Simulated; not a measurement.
# MgS: band edges against volume, part 3 of 4

How does the volume move the gap of MgS? The cell was relaxed beforehand at this level; its volume lies 0.8 % under that of the starting entry.

DFT PBEsol, scalar-relativistic, plane waves, PAW.

So far, gap on the ground-state mesh (eV): step 2 (tight relaxation) 3.32; step 3 (another volume, V/V0 1.06) 3.04; step 5 (effective masses, V/V0 1.06) 3.04; step 7 (band mesh and path, band mesh 14×14×14, V/V0 1.03) 3.18; step 8 (curvature at the band edges, V/V0 1.03) 3.18.

## Step 11: Effective masses, V/V0 0.97

Contents of input.yaml:

```yaml
crystal:
  lattice:
    - [0.0, 2.7973457195, 2.7973457195]
    - [2.7973457195, 0.0, 2.7973457195]
    - [2.7973457195, 2.7973457195, 0.0]
  atoms:
    - { symbol: Mg, position: [0.0, 0.0, 0.0] }
    - { symbol: S, position: [0.25, 0.25, 0.25] }
kpoints:
  mp_grid: { grid: [8, 8, 8] }
hamiltonian:
  xc: pbesol
scf:
  occupations: { method: gaussian, width: 0.01 }
  n_extra_bands: 8
output:
  eigenvalues: true
  eigenstates:
    kpoints:
      - [0.0, 0.0, 0.0]
      - [0.0, 0.003561691, 0.003561691]
      - [0.003561691, 0.0, 0.003561691]
      - [0.003561691, 0.003561691, 0.0]
      - [0.002518496, 0.002518496, 0.005036992]
      - [-0.002518496, 0.002518496, 0.0]
      - [0.002518496, 0.005036992, 0.002518496]
      - [-0.002518496, 0.0, 0.002518496]
      [... 151 more points cut here ...]
checkpoint:
  read: start.run
  write: ck
  compress: false
  write_wavefunctions: false
  write_every: 100000
```

On the command line:

```sh
$ dft run input.yaml --threads 4 --pin off --max-ram 8192MiB --backend cpu --events-out ev --progress --plain --runs-dir out
```

Numbers of over 12 decimals in the logs are rounded to 6 here.

The program printed:

```text
[...]
Crystal: 2 atoms, lattice volume = 43.779 Å³
Basis set: ecut = 420 eV, 869 PW (Γ)
Bands: 16, of which v1, the nominal top of the filled ones, is band 8 counted from 1 (7 counted from 0)
Symmetry: 24 space group operations
[...]
k-points: 29 of 512 (time reversal used)
[...]
--- Band table (eV; the first three rows and the last of 29) ---
  k-point 0: bands = [... 4 lower, -8.0230, 3.3689, 3.3689, 3.3689, 6.8379, 11.2966, 11.2966, 11.2966, ... 4 higher]
  k-point 1: bands = [... 4 lower, -7.9273, 2.6491, 3.3132, 3.3132, 7.5202, 11.1161, 11.4801, 11.4801, ... 4 higher]
  k-point 2: bands = [... 4 lower, -7.6784, 1.4162, 3.1877, 3.1877, 8.3689, 11.1818, 11.4979, 11.4979, ... 4 higher]
  k-point 28: bands = [... 4 lower, -7.0153, 0.9790, 1.4081, 1.9505, 8.7686, 11.4449, 11.4629, 11.9124, ... 4 higher]
[key lines of the parts left out:]
SCF converged after 3 iterations
Free energy (F): -2799.754290 eV
Fermi energy:    5.103424 eV
```

Wall time 2 s (4 threads of Arm Neoverse V2, shared host); peak memory 0.25 GiB.

At V/V0 = 0.97 the gap is 3.47 eV, from Γ to Γ, against 3.18 eV (Γ to Γ) at 1.03.

## Step 12: Another volume, V/V0 0.94

The next volume of the series.

The cell differs from the one that the last finished run ended in (a 3.956 → 3.915 Å, b 3.956 → 3.915 Å, c 3.956 → 3.915 Å).

Contents of input.yaml:

```yaml
crystal:
  lattice:
    - [0.0, 2.7682045824, 2.7682045824]
    - [2.7682045824, 0.0, 2.7682045824]
    - [2.7682045824, 2.7682045824, 0.0]
  atoms:
    - { symbol: Mg, position: [0.0, 0.0, 0.0] }
    - { symbol: S, position: [0.25, 0.25, 0.25] }
kpoints:
  mp_grid: { grid: [8, 8, 8] }
hamiltonian:
  xc: pbesol
scf:
  occupations: { method: gaussian, width: 0.02 }
output:
  forces: true
  stress: true
  eigenvalues: true
  write_density: true
  write_potential: true
  elf: true
  volumetric_format: npy
```

The program printed:

```text
[...]
Crystal: 2 atoms, lattice volume = 42.425 Å³
Basis set: ecut = 420 eV, 869 PW (Γ), exchange–correlation on 54×54×54 points (8 copies of the dense FFT grid, shifted against one another)
Bands: 12, of which v1, the nominal top of the filled ones, is band 8 counted from 1 (7 counted from 0)
Symmetry: 24 space group operations
[...]
k-points: 29 of 512 (time reversal used)
[...]
--- Band table (eV; the first three rows and the last of 29) ---
  k-point 0: bands = [... 4 lower, -7.8605, 3.6445, 3.6445, 3.6445, 7.2716, 11.6471, 11.6471, 11.6471]
  k-point 1: bands = [... 4 lower, -7.7589, 2.9071, 3.5870, 3.5870, 7.9597, 11.4782, 11.8360, 11.8360]
  k-point 2: bands = [... 4 lower, -7.4937, 1.6341, 3.4578, 3.4578, 8.7919, 11.5886, 11.8406, 11.8406]
  k-point 28: bands = [... 4 lower, -6.7815, 1.1914, 1.5985, 2.1668, 9.0605, 11.7862, 11.9130, 12.3068]
[key lines of the parts left out:]
SCF converged after 6 iterations
Free energy (F): -2799.729491 eV
Fermi energy:    5.458089 eV
P = ⅓ Tr σ = 4.0499 GPa (40.499 kbar)
```

The job ended after 0.54 s (4 threads; peak memory 0.25 GiB).

The run ends at a pressure of 4.05 GPa.

## Step 13: Bands over the whole zone, band mesh 16×16×16, V/V0 0.94

input.yaml, the sections that differ from step 12:

```yaml
kpoints:
  mp_grid: { grid: [8, 8, 8] }
  band_path:
    path:
      - [[0.0, 0.0, 0.0], [-0.5, -0.5, 0.0], [-0.375, -0.375, 0.25]]
      - [[-0.375, 0.0, 0.375], [0.0, 0.0, 0.0], [0.0, 0.0, 0.5], [-0.5, -0.25, 0.25], [-0.5, -0.5, 0.0]]
    npoints: 8
scf:
  occupations: { method: gaussian, width: 0.01 }
  n_extra_bands: 8
output:
  eigenvalues: true
  boltztrap: { nscf_kmesh: [16, 16, 16] }
checkpoint:
  read: start.run
  write: ck
  compress: false
  write_wavefunctions: false
  write_every: 100000
# crystal, hamiltonian: as in step 12
```

The program printed:

```text
[...]
Crystal: 2 atoms, lattice volume = 42.425 Å³
Basis set: ecut = 420 eV, 869 PW (Γ)
Bands: 16, of which v1, the nominal top of the filled ones, is band 8 counted from 1 (7 counted from 0)
Symmetry: 24 space group operations
[...]
k-points: 29 of 512 (time reversal used)
[...]
--- Band table (eV; the first three rows and the last of 29) ---
  k-point 0: bands = [... 4 lower, -7.8605, 3.6445, 3.6445, 3.6445, 7.2716, 11.6471, 11.6471, 11.6471, ... 4 higher]
  k-point 1: bands = [... 4 lower, -7.7589, 2.9071, 3.5870, 3.5870, 7.9597, 11.4782, 11.8360, 11.8360, ... 4 higher]
  k-point 2: bands = [... 4 lower, -7.4937, 1.6341, 3.4578, 3.4578, 8.7919, 11.5886, 11.8406, 11.8406, ... 4 higher]
  k-point 28: bands = [... 4 lower, -6.7815, 1.1914, 1.5985, 2.1668, 9.0605, 11.7862, 11.9130, 12.3068, ... 4 higher]
[key lines of the parts left out:]
SCF converged after 3 iterations
Free energy (F): -2799.729500 eV
Fermi energy:    5.458050 eV
```

It took 1.9 s on 4 threads; peak memory 0.25 GiB.

## Step 14: Effective masses, V/V0 0.94

input.yaml, the sections that differ from step 13:

```yaml
kpoints:
  mp_grid: { grid: [8, 8, 8] }
output:
  eigenvalues: true
  eigenstates:
    kpoints:
      - [0.0, 0.0, 0.0]
      - [0.0, 0.003524588, 0.003524588]
      - [0.003524588, 0.0, 0.003524588]
      - [0.003524588, 0.003524588, 0.0]
      - [0.00249226, 0.00249226, 0.00498452]
      - [-0.00249226, 0.00249226, 0.0]
      - [0.00249226, 0.00498452, 0.00249226]
      - [-0.00249226, 0.0, 0.00249226]
      [... 151 more points cut here ...]
# crystal, hamiltonian, scf, checkpoint: as in step 13
```

The program printed:

```text
[...]
Crystal: 2 atoms, lattice volume = 42.425 Å³
Basis set: ecut = 420 eV, 869 PW (Γ)
Bands: 16, of which v1, the nominal top of the filled ones, is band 8 counted from 1 (7 counted from 0)
Symmetry: 24 space group operations
[...]
k-points: 29 of 512 (time reversal used)
[...]
--- Band table (eV; the first three rows and the last of 29) ---
  k-point 0: bands = [... 4 lower, -7.8605, 3.6445, 3.6445, 3.6445, 7.2716, 11.6471, 11.6471, 11.6471, ... 4 higher]
  k-point 1: bands = [... 4 lower, -7.7589, 2.9071, 3.5870, 3.5870, 7.9597, 11.4782, 11.8360, 11.8360, ... 4 higher]
  k-point 2: bands = [... 4 lower, -7.4937, 1.6341, 3.4578, 3.4578, 8.7919, 11.5886, 11.8406, 11.8406, ... 4 higher]
  k-point 28: bands = [... 4 lower, -6.7815, 1.1914, 1.5985, 2.1668, 9.0605, 11.7862, 11.9130, 12.3068, ... 4 higher]
[key lines of the parts left out:]
SCF converged after 3 iterations
Free energy (F): -2799.729500 eV
Fermi energy:    5.458050 eV
```

The job ended after 1.8 s (4 threads; peak memory 0.25 GiB).

Principal masses from central differences at 0.008 and 0.03 1/Å; none where several bands meet, where no mass tensor could be fitted or where the gap at the point is too small for a parabola. Band extrema:

```csv
band,point,k1,k2,k3,valleys in the zone,degeneracy,E - E_VBM (eV),direct gap there (eV),m1 (m_e),m2 (m_e),m3 (m_e),DOS mass of one valley (m_e),conductivity mass (m_e),non-parabolicity (1/eV)
conduction,Γ,0,0,0,1,1,3.627,3.627,0.255,0.255,0.255,0.255,0.255,-
conduction,X,0,-0.5,-0.5,3,1,3.644,4.77,0.371,0.371,0.582,0.431,0.422,-
valence,Γ,0,0,0,1,3,0,3.627,-,-,-,-,-,-
```

At V/V0 = 0.94 the gap is 3.63 eV, from Γ to Γ, against 3.47 eV (Γ to Γ) at 0.97.

## Step 15: Another volume, V/V0 0.9

The next volume of the series.

The cell differs from the one that the last finished run ended in (a 3.915 → 3.858 Å, b 3.915 → 3.858 Å, c 3.915 → 3.858 Å).

Contents of input.yaml:

```yaml
crystal:
  lattice:
    - [0.0, 2.728368762, 2.728368762]
    - [2.728368762, 0.0, 2.728368762]
    - [2.728368762, 2.728368762, 0.0]
  atoms:
    - { symbol: Mg, position: [0.0, 0.0, 0.0] }
    - { symbol: S, position: [0.25, 0.25, 0.25] }
kpoints:
  mp_grid: { grid: [8, 8, 8] }
hamiltonian:
  xc: pbesol
scf:
  occupations: { method: gaussian, width: 0.02 }
output:
  forces: true
  stress: true
  eigenvalues: true
```

The program printed:

```text
[...]
Crystal: 2 atoms, lattice volume = 40.620 Å³
Basis set: ecut = 420 eV, 821 PW (Γ), exchange–correlation on 54×54×54 points (8 copies of the dense FFT grid, shifted against one another)
Bands: 12, of which v1, the nominal top of the filled ones, is band 8 counted from 1 (7 counted from 0)
Symmetry: 24 space group operations
[...]
k-points: 29 of 512 (time reversal used)
[...]
--- Band table (eV; the first three rows and the last of 29) ---
  k-point 0: bands = [... 4 lower, -7.6282, 4.0420, 4.0420, 4.0420, 7.8949, 12.1465, 12.1465, 12.1465]
  k-point 1: bands = [... 4 lower, -7.5181, 3.2797, 3.9821, 3.9821, 8.5901, 11.9947, 12.3427, 12.3427]
  k-point 2: bands = [... 4 lower, -7.2293, 1.9492, 3.8477, 3.8477, 9.3933, 12.1724, 12.3271, 12.3271]
  k-point 28: bands = [... 4 lower, -6.4441, 1.4988, 1.8729, 2.4789, 9.4779, 12.2492, 12.5740, 12.8649]
[key lines of the parts left out:]
SCF converged after 6 iterations
Free energy (F): -2799.664936 eV
Fermi energy:    5.838163 eV
P = ⅓ Tr σ = 7.5278 GPa (75.278 kbar)
```

Run time: 0.4 s. Hardware: 4 threads; peak memory 0.24 GiB; 1.2 s of CPU time.

The run ends at a pressure of 7.53 GPa.

## Step 16: Band mesh and path, band mesh 16×16×16, V/V0 0.9

input.yaml, the sections that differ from step 15:

```yaml
kpoints:
  mp_grid: { grid: [8, 8, 8] }
  band_path:
    path:
      - [[0.0, 0.0, 0.0], [-0.5, -0.5, 0.0], [-0.375, -0.375, 0.25]]
      - [[-0.375, 0.0, 0.375], [0.0, 0.0, 0.0], [0.0, 0.0, 0.5], [-0.5, -0.25, 0.25], [-0.5, -0.5, 0.0]]
    npoints: 8
scf:
  occupations: { method: gaussian, width: 0.01 }
  n_extra_bands: 8
output:
  eigenvalues: true
  boltztrap: { nscf_kmesh: [16, 16, 16] }
checkpoint:
  read: start.run
  write: ck
  compress: false
  write_wavefunctions: false
  write_every: 100000
# crystal, hamiltonian: as in step 15
```

The program printed:

```text
[...]
Crystal: 2 atoms, lattice volume = 40.620 Å³
Basis set: ecut = 420 eV, 821 PW (Γ)
Bands: 16, of which v1, the nominal top of the filled ones, is band 8 counted from 1 (7 counted from 0)
Symmetry: 24 space group operations
[...]
k-points: 29 of 512 (time reversal used)
[...]
--- Band table (eV; the first three rows and the last of 29) ---
  k-point 0: bands = [... 4 lower, -7.6282, 4.0420, 4.0420, 4.0420, 7.8949, 12.1465, 12.1465, 12.1465, ... 4 higher]
  k-point 1: bands = [... 4 lower, -7.5181, 3.2797, 3.9821, 3.9821, 8.5901, 11.9947, 12.3427, 12.3427, ... 4 higher]
  k-point 2: bands = [... 4 lower, -7.2293, 1.9492, 3.8477, 3.8477, 9.3933, 12.1724, 12.3271, 12.3271, ... 4 higher]
  k-point 28: bands = [... 4 lower, -6.4440, 1.4988, 1.8729, 2.4789, 9.4779, 12.2492, 12.5740, 12.8649, ... 4 higher]
[key lines of the parts left out:]
SCF converged after 2 iterations
Free energy (F): -2799.664941 eV
Fermi energy:    5.838168 eV
```

Run time: 1.8 s. Hardware: 4 threads; peak memory 0.25 GiB.

Electronic bands along the path, in eV, zero at the Fermi level of the run; v1 is the highest filled band, c1 the lowest empty one:

```csv
point,v3,v2,v1,c1,c2,c3,c4
Γ,-1.80,-1.80,-1.80,2.06,6.31,6.31,6.31
halfway,-3.74,-2.45,-2.45,3.48,4.85,6.96,8.02
X,-4.98,-2.98,-2.98,1.80,3.85,10.34,11.27
halfway,-4.88,-3.35,-2.91,2.16,4.28,9.56,10.03
U,-4.59,-4.00,-2.73,2.86,5.37,8.38,8.65
jump to K,-4.59,-4.00,-2.73,2.86,5.37,8.38,8.65
halfway,-4.07,-2.79,-1.97,4.50,5.64,6.11,6.93
Γ,-1.80,-1.80,-1.80,2.06,6.31,6.31,6.31
halfway,-3.89,-1.99,-1.99,3.56,6.33,6.49,6.49
L,-5.38,-2.16,-2.16,3.57,5.85,5.85,7.14
halfway,-4.97,-3.29,-2.54,4.22,4.94,7.19,7.43
W,-4.34,-3.96,-3.36,3.64,6.41,6.74,7.03
halfway,-4.77,-3.37,-3.18,2.56,4.65,8.81,8.87
X,-4.98,-2.98,-2.98,1.80,3.85,10.34,11.27
```

The electronic bands as a text plot (rows in eV, shown from -5.4 to 6.3 only):

```
    6.1 |++                +    ++++++++++++ ++++++++    + +
    5.6 |  ++             + ++  +                 ++   ++   +
    5.1 |    +++         +    ++                    + +
    4.6 |       ++      +       +                    +       +
    4.1 |         +++ ++    ++                      + ++      +++
    3.6 |    +++     +     +     ++         ++++++++    ++++
    3.1 |  ++   ++                 ++      +                +
    2.7 |                ++              ++                  +
    2.2 |++       +++  ++            ++++                     ++
    1.7 |            ++                                         +
    1.2 |
    0.7 |
    0.2 |
   -0.3 |
   -0.8 |
   -1.2 |
   -1.7 |**                      ***********
   -2.2 | ******            **********  *   **********
   -2.7 |  **   *****  *****    *  **    **         ****
   -3.2 |    *       ***      **           *          * *********
   -3.7 |     **        **  **   **         *          **  **
   -4.2 |       **        **    *                        **
   -4.6 |         *    *********             **        **  ****
   -5.1 |          ****                        ********        **
         Γ           X  U|K            Γ         L        W     X
```

On this path the gap is indirect, 3.59 eV, with the valence top at Γ and the conduction bottom at X. The least direct gap is 3.85 eV.

## Step 17: Curvature at the band edges, V/V0 0.9

input.yaml, the sections that differ from step 16:

```yaml
kpoints:
  mp_grid: { grid: [8, 8, 8] }
output:
  eigenvalues: true
  eigenstates:
    kpoints:
      - [0.0, -0.5, -0.5]
      - [0.0, -0.496526133, -0.496526133]
      - [0.003473867, -0.5, -0.496526133]
      - [0.003473867, -0.496526133, -0.5]
      - [0.002456395, -0.497543605, -0.49508721]
      - [-0.002456395, -0.497543605, -0.5]
      - [0.002456395, -0.49508721, -0.497543605]
      - [-0.002456395, -0.5, -0.497543605]
      [... 151 more points cut here ...]
# crystal, hamiltonian, scf, checkpoint: as in step 16
```

The program printed:

```text
[...]
Crystal: 2 atoms, lattice volume = 40.620 Å³
Basis set: ecut = 420 eV, 821 PW (Γ)
Bands: 16, of which v1, the nominal top of the filled ones, is band 8 counted from 1 (7 counted from 0)
Symmetry: 24 space group operations
[...]
k-points: 29 of 512 (time reversal used)
[...]
--- Band table (eV; the first three rows and the last of 29) ---
  k-point 0: bands = [... 4 lower, -7.6282, 4.0420, 4.0420, 4.0420, 7.8949, 12.1465, 12.1465, 12.1465, ... 4 higher]
  k-point 1: bands = [... 4 lower, -7.5181, 3.2797, 3.9821, 3.9821, 8.5901, 11.9947, 12.3427, 12.3427, ... 4 higher]
  k-point 2: bands = [... 4 lower, -7.2293, 1.9492, 3.8477, 3.8477, 9.3933, 12.1724, 12.3271, 12.3271, ... 4 higher]
  k-point 28: bands = [... 4 lower, -6.4440, 1.4988, 1.8729, 2.4789, 9.4779, 12.2492, 12.5740, 12.8649, ... 4 higher]
[key lines of the parts left out:]
SCF converged after 2 iterations
Free energy (F): -2799.664941 eV
Fermi energy:    5.838168 eV
```

Run time: 1.7 s. Hardware: 4 threads; peak memory 0.23 GiB; 6.4 s of CPU time.

At V/V0 = 0.9 the gap is 3.59 eV, from Γ to X, against 3.63 eV (Γ to Γ) at 0.94.

## Step 18: Another volume, V/V0 0.85

The next volume of the series.

The cell differs from the one that the last finished run ended in (a 3.858 → 3.786 Å, b 3.858 → 3.786 Å, c 3.858 → 3.786 Å).

Contents of input.yaml:

```yaml
crystal:
  lattice:
    - [0.0, 2.6768777667, 2.6768777667]
    - [2.6768777667, 0.0, 2.6768777667]
    - [2.6768777667, 2.6768777667, 0.0]
  atoms:
    - { symbol: Mg, position: [0.0, 0.0, 0.0] }
    - { symbol: S, position: [0.25, 0.25, 0.25] }
kpoints:
  mp_grid: { grid: [8, 8, 8] }
hamiltonian:
  xc: pbesol
scf:
  occupations: { method: gaussian, width: 0.02 }
output:
  forces: true
  stress: true
  eigenvalues: true
```

The program printed:

```text
[...]
Crystal: 2 atoms, lattice volume = 38.363 Å³
Basis set: ecut = 420 eV, 749 PW (Γ), exchange–correlation on 54×54×54 points (8 copies of the dense FFT grid, shifted against one another)
Bands: 12, of which v1, the nominal top of the filled ones, is band 8 counted from 1 (7 counted from 0)
Symmetry: 24 space group operations
[...]
k-points: 29 of 512 (time reversal used)
[...]
--- Band table (eV; the first three rows and the last of 29) ---
  k-point 0: bands = [... 4 lower, -7.3091, 4.5942, 4.5942, 4.5942, 8.7563, 12.8289, 12.8289, 12.8289]
  k-point 1: bands = [... 4 lower, -7.1872, 3.7976, 4.5311, 4.5311, 9.4588, 12.7021, 13.0347, 13.0347]
  k-point 2: bands = [... 4 lower, -6.8652, 2.3885, 4.3898, 4.3898, 10.2118, 12.9784, 12.9890, 12.9890]
  k-point 28: bands = [... 4 lower, -5.9749, 1.9279, 2.2536, 2.9123, 10.0508, 12.8862, 13.4653, 13.6206]
[key lines of the parts left out:]
SCF converged after 6 iterations
Free energy (F): -2799.521870 eV
Fermi energy:    6.350934 eV
P = ⅓ Tr σ = 13.0269 GPa (130.269 kbar)
```

The job ended after 0.39 s (4 threads; peak memory 0.23 GiB).

The run ends at a pressure of 13.03 GPa.

(Continued in part 4 of 4.)

[Launcher and loader lines and one remark on files are left out of these logs.]

[Logs are printed without paths, hosts, clocks, repeated set-up lines and the standing remarks that a program may print on its own settings, such as how far it seeks lower states.]

[Hosts, paths, dates, database ids (printed as entryN), source tags and the programs' standing remarks are cut or masked in the printed files.]
